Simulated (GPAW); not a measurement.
# P2Ru (Pnnm): dielectric function, part 2 of 2

Aim: the dielectric function of P2Ru (Pnnm), with and without local fields.

GPAW 26.7.0; LDA and many-body steps on it, plane waves.

So far. Step 4 (ALDA response): The static value is 18.69. Step 5 (RPA response, local-field cutoff (6×4×8 mesh, 115 …): The static value is 19.02.

## (6) RPA response, fewer bands (6×4×8 mesh, 31 bands, screening to 50 eV, broadening 0.2 eV)

Level of this step: linear response, RPA, on LDA, plane waves, PAW (GPAW).

File run.py:

```python
import json
import numpy as np
from gpaw.mpi import world
from gpaw.response.df import DielectricFunction

df = DielectricFunction('full.gpw',
    ecut=50,
    nbands=31,
    eta=0.2,
    frequencies={'type': 'nonlinear', 'domega0': 0.05, 'omega2': 10.0},
    intraband=False,
    txt='df.txt')
res = {'optical': {}, 'eels': []}
for d in 'xyz':
    y0, y = df.get_dielectric_function(direction=d, xc='RPA', filename=None)
    res['optical'][d] = [y0.real, y0.imag, y.real, y.imag]
res['w'] = df.get_frequencies()
for q_c in []:
    res['eels'].append(df.get_eels_spectrum(q_c=q_c, xc='RPA', filename=None))

if world.rank == 0:
    with open('result.json', 'w') as f:
        json.dump(res, f, default=lambda x: x.tolist())
```

The run is started by

```
$ mpirun -n 4 gpaw python run.py
```

Numbers of over 12 decimals in the logs are rounded to 6 here.

What it wrote:

```text
Using integrator: PointIntegrator
NonLinearFrequencyDescriptor(from 0.000 to 78.252 eV, 370 points)
Nonperiodic BCs:  [False False False]
Using integrator: PointIntegrator
NonLinearFrequencyDescriptor(from 0.000 to 78.252 eV, 370 points)
Nonperiodic BCs:  [False False False]

Calculating chi0 body with:
    Ground state adapter containing:
    Number of spins: 1
    Number of kpoints: 192
    Number of irreducible kpoints: 70
    Number of completely occupied states: 26
    Number of partially occupied states: 26
    Occupied states memory: 4.820251 M / cpu

[...]
Ground state adapter containing:
    Number of spins: 1
    Number of kpoints: 192
    Number of irreducible kpoints: 70
    Number of completely occupied states: 26
    Number of partially occupied states: 26
    Occupied states memory: 4.820251 M / cpu

    Linear response parametrization:
    Number of frequency points: 370
    Planewave cutoff: 50.0
    Number of bands: 31
    Number of planewaves: 73
    Broadening (eta): 0.2
Integrating chi0 head and wings.

Symmetries of q_c:
    Direct symmetries (Uq -> q): 4
    Indirect symmetries (TUq -> q): 0
In total 4 allowed symmetries.

  [... matrices ...]
70 groups of equivalent kpoints. 63.541667% reduction.

Integral kind: spectral function wings
```

Run time: 6.7 s. Hardware: 4 MPI ranks of Arm Neoverse V1, shared host; peak memory 1.3 GiB.

Numbers from this step:

```yaml
eps_at_zero_frequency: 15.61
the_same_without_local_fields: 16.03
```

## (7) RPA response, scissors (6×4×8 mesh, 115 bands, screening to 50 eV, broadening 0.2 eV)

run.py: that of step 6 with these lines changed.

```diff
@@ -7,3 +7,3 @@
     ecut=50,
-    nbands=31,
+    nbands=115,
     eta=0.2,
@@ -11,2 +11,3 @@
     intraband=False,
+    eshift=1.5,
     txt='df.txt')
```

The run is started by

```
$ mpirun -n 4 gpaw python run.py
```

What it wrote:

```text
Using integrator: PointIntegrator
NonLinearFrequencyDescriptor(from 0.000 to 123.707 eV, 405 points)
Nonperiodic BCs:  [False False False]
Using integrator: PointIntegrator
NonLinearFrequencyDescriptor(from 0.000 to 123.707 eV, 405 points)
Nonperiodic BCs:  [False False False]

Calculating chi0 body with:
    Ground state adapter containing:
    Number of spins: 1
    Number of kpoints: 192
    Number of irreducible kpoints: 70
    Number of completely occupied states: 26
    Number of partially occupied states: 26
    Occupied states memory: 4.820251 M / cpu

[...]
Ground state adapter containing:
    Number of spins: 1
    Number of kpoints: 192
    Number of irreducible kpoints: 70
    Number of completely occupied states: 26
    Number of partially occupied states: 26
    Occupied states memory: 4.820251 M / cpu

    Linear response parametrization:
    Number of frequency points: 405
    Planewave cutoff: 50.0
    Number of bands: 115
    Number of planewaves: 73
    Broadening (eta): 0.2
Integrating chi0 head and wings.

Symmetries of q_c:
    Direct symmetries (Uq -> q): 4
    Indirect symmetries (TUq -> q): 0
In total 4 allowed symmetries.

  [... matrices ...]
70 groups of equivalent kpoints. 63.541667% reduction.

Integral kind: spectral function wings
```

Elapsed: 25 s, on 4 MPI ranks; peak memory 1.4 GiB; 98 s of CPU time.

Numbers from this step:

```yaml
eps_at_zero_frequency: 13.27
the_same_without_local_fields: 13.58
```

The static value is 13.27.

## (8) RPA response, no empty band (6×4×8 mesh, 26 bands, screening to 30 eV, broadening 0.2 eV)

run.py: that of step 7 with these lines changed.

```diff
@@ -6,4 +6,4 @@
 df = DielectricFunction('full.gpw',
-    ecut=50,
-    nbands=115,
+    ecut=30,
+    nbands=26,
     eta=0.2,
@@ -11,3 +11,2 @@
     intraband=False,
-    eshift=1.5,
     txt='df.txt')
```

The run is started by

```
$ mpirun -n 4 gpaw python run.py
```

What it wrote:

```text
Using integrator: PointIntegrator
NonLinearFrequencyDescriptor(from 0.000 to 72.321 eV, 363 points)
Nonperiodic BCs:  [False False False]
Using integrator: PointIntegrator
NonLinearFrequencyDescriptor(from 0.000 to 72.321 eV, 363 points)
Nonperiodic BCs:  [False False False]

Calculating chi0 body with:
    Ground state adapter containing:
    Number of spins: 1
    Number of kpoints: 192
    Number of irreducible kpoints: 70
    Number of completely occupied states: 26
    Number of partially occupied states: 26
    Occupied states memory: 4.820251 M / cpu

[...]
Ground state adapter containing:
    Number of spins: 1
    Number of kpoints: 192
    Number of irreducible kpoints: 70
    Number of completely occupied states: 26
    Number of partially occupied states: 26
    Occupied states memory: 4.820251 M / cpu

    Linear response parametrization:
    Number of frequency points: 363
    Planewave cutoff: 30.0
    Number of bands: 26
    Number of planewaves: 39
    Broadening (eta): 0.2
Integrating chi0 head and wings.

Symmetries of q_c:
    Direct symmetries (Uq -> q): 4
    Indirect symmetries (TUq -> q): 0
In total 4 allowed symmetries.

  [... matrices ...]
70 groups of equivalent kpoints. 63.541667% reduction.

Integral kind: spectral function wings
```

Run time: 5 s. Hardware: 4 MPI ranks; peak memory 1.1 GiB; 20 s of CPU time.

This step gave:

| Property | Result |
| --- | --- |
| ε at zero frequency | 1 |
| the same without local fields | 1 |

The run ended normally, though the input holds a fault or crude settings.

The fault put into this input: no empty band.

## (9) The runs together

Times are wall times on 4 MPI ranks of Arm Neoverse V1, shared host, good to a factor of about two.

```tsv
run	ε(0)	without local fields	time
RPA response	18.55	19.04	76 s
ALDA response	18.69	19.04	47 s
RPA response, local-field cutoff (6×4×8 mesh, 115 bands, screening to 5 eV, broadening 0.2 eV)	19.02	19.04	35 s
RPA response, fewer bands (6×4×8 mesh, 31 bands, screening to 50 eV, broadening 0.2 eV)	15.61	16.03	6.7 s
RPA response, scissors (6×4×8 mesh, 115 bands, screening to 50 eV, broadening 0.2 eV)	13.27	13.58	25 s
```

## (10) Summary of results

| Property | Result |
| --- | --- |
| RPA response | ε(0) 18.55 |
| ALDA response | ε(0) 18.69 |
| RPA response, local-field cutoff (6×4×8 mesh, 115 bands, screening to 5 eV, broadening 0.2 eV) | ε(0) 19.02 |
| RPA response, fewer bands (6×4×8 mesh, 31 bands, screening to 50 eV, broadening 0.2 eV) | ε(0) 15.61 |
| RPA response, scissors (6×4×8 mesh, 115 bands, screening to 50 eV, broadening 0.2 eV) | ε(0) 13.27 |

**Reading.** In the optical limit the electronic ε(0) is 18.55, against 19.04 without local fields. ALDA response: ε(0) = 18.69. RPA response, local-field cutoff (6×4×8 mesh, 115 bands, screening to 5 eV, broadening 0.2 eV): ε(0) = 19.02. RPA response, fewer bands (6×4×8 mesh, 31 bands, screening to 50 eV, broadening 0.2 eV): ε(0) = 15.61. RPA response, scissors (6×4×8 mesh, 115 bands, screening to 50 eV, broadening 0.2 eV): ε(0) = 13.27. ε(0) converges slowly with a Γ-centred mesh, and this one is not shown settled. Unless a shift is named, the levels are those of the density functional, and only a kernel with a long-range part can bind an exciton.

[Paths, hosts, dates, memory and timing lines, banners, echoed tables and standing remarks are left out of the program output.]

[Logs are printed without paths, hosts, clocks, repeated set-up lines and the standing remarks that a program may print on its own settings, such as how far it seeks lower states.]

[Runs of the session that timed out or met a known fault of the program may be left out.]

[Hosts, paths, dates, database ids (printed as entryN), source tags and the programs' standing remarks are cut or masked in the printed files.]
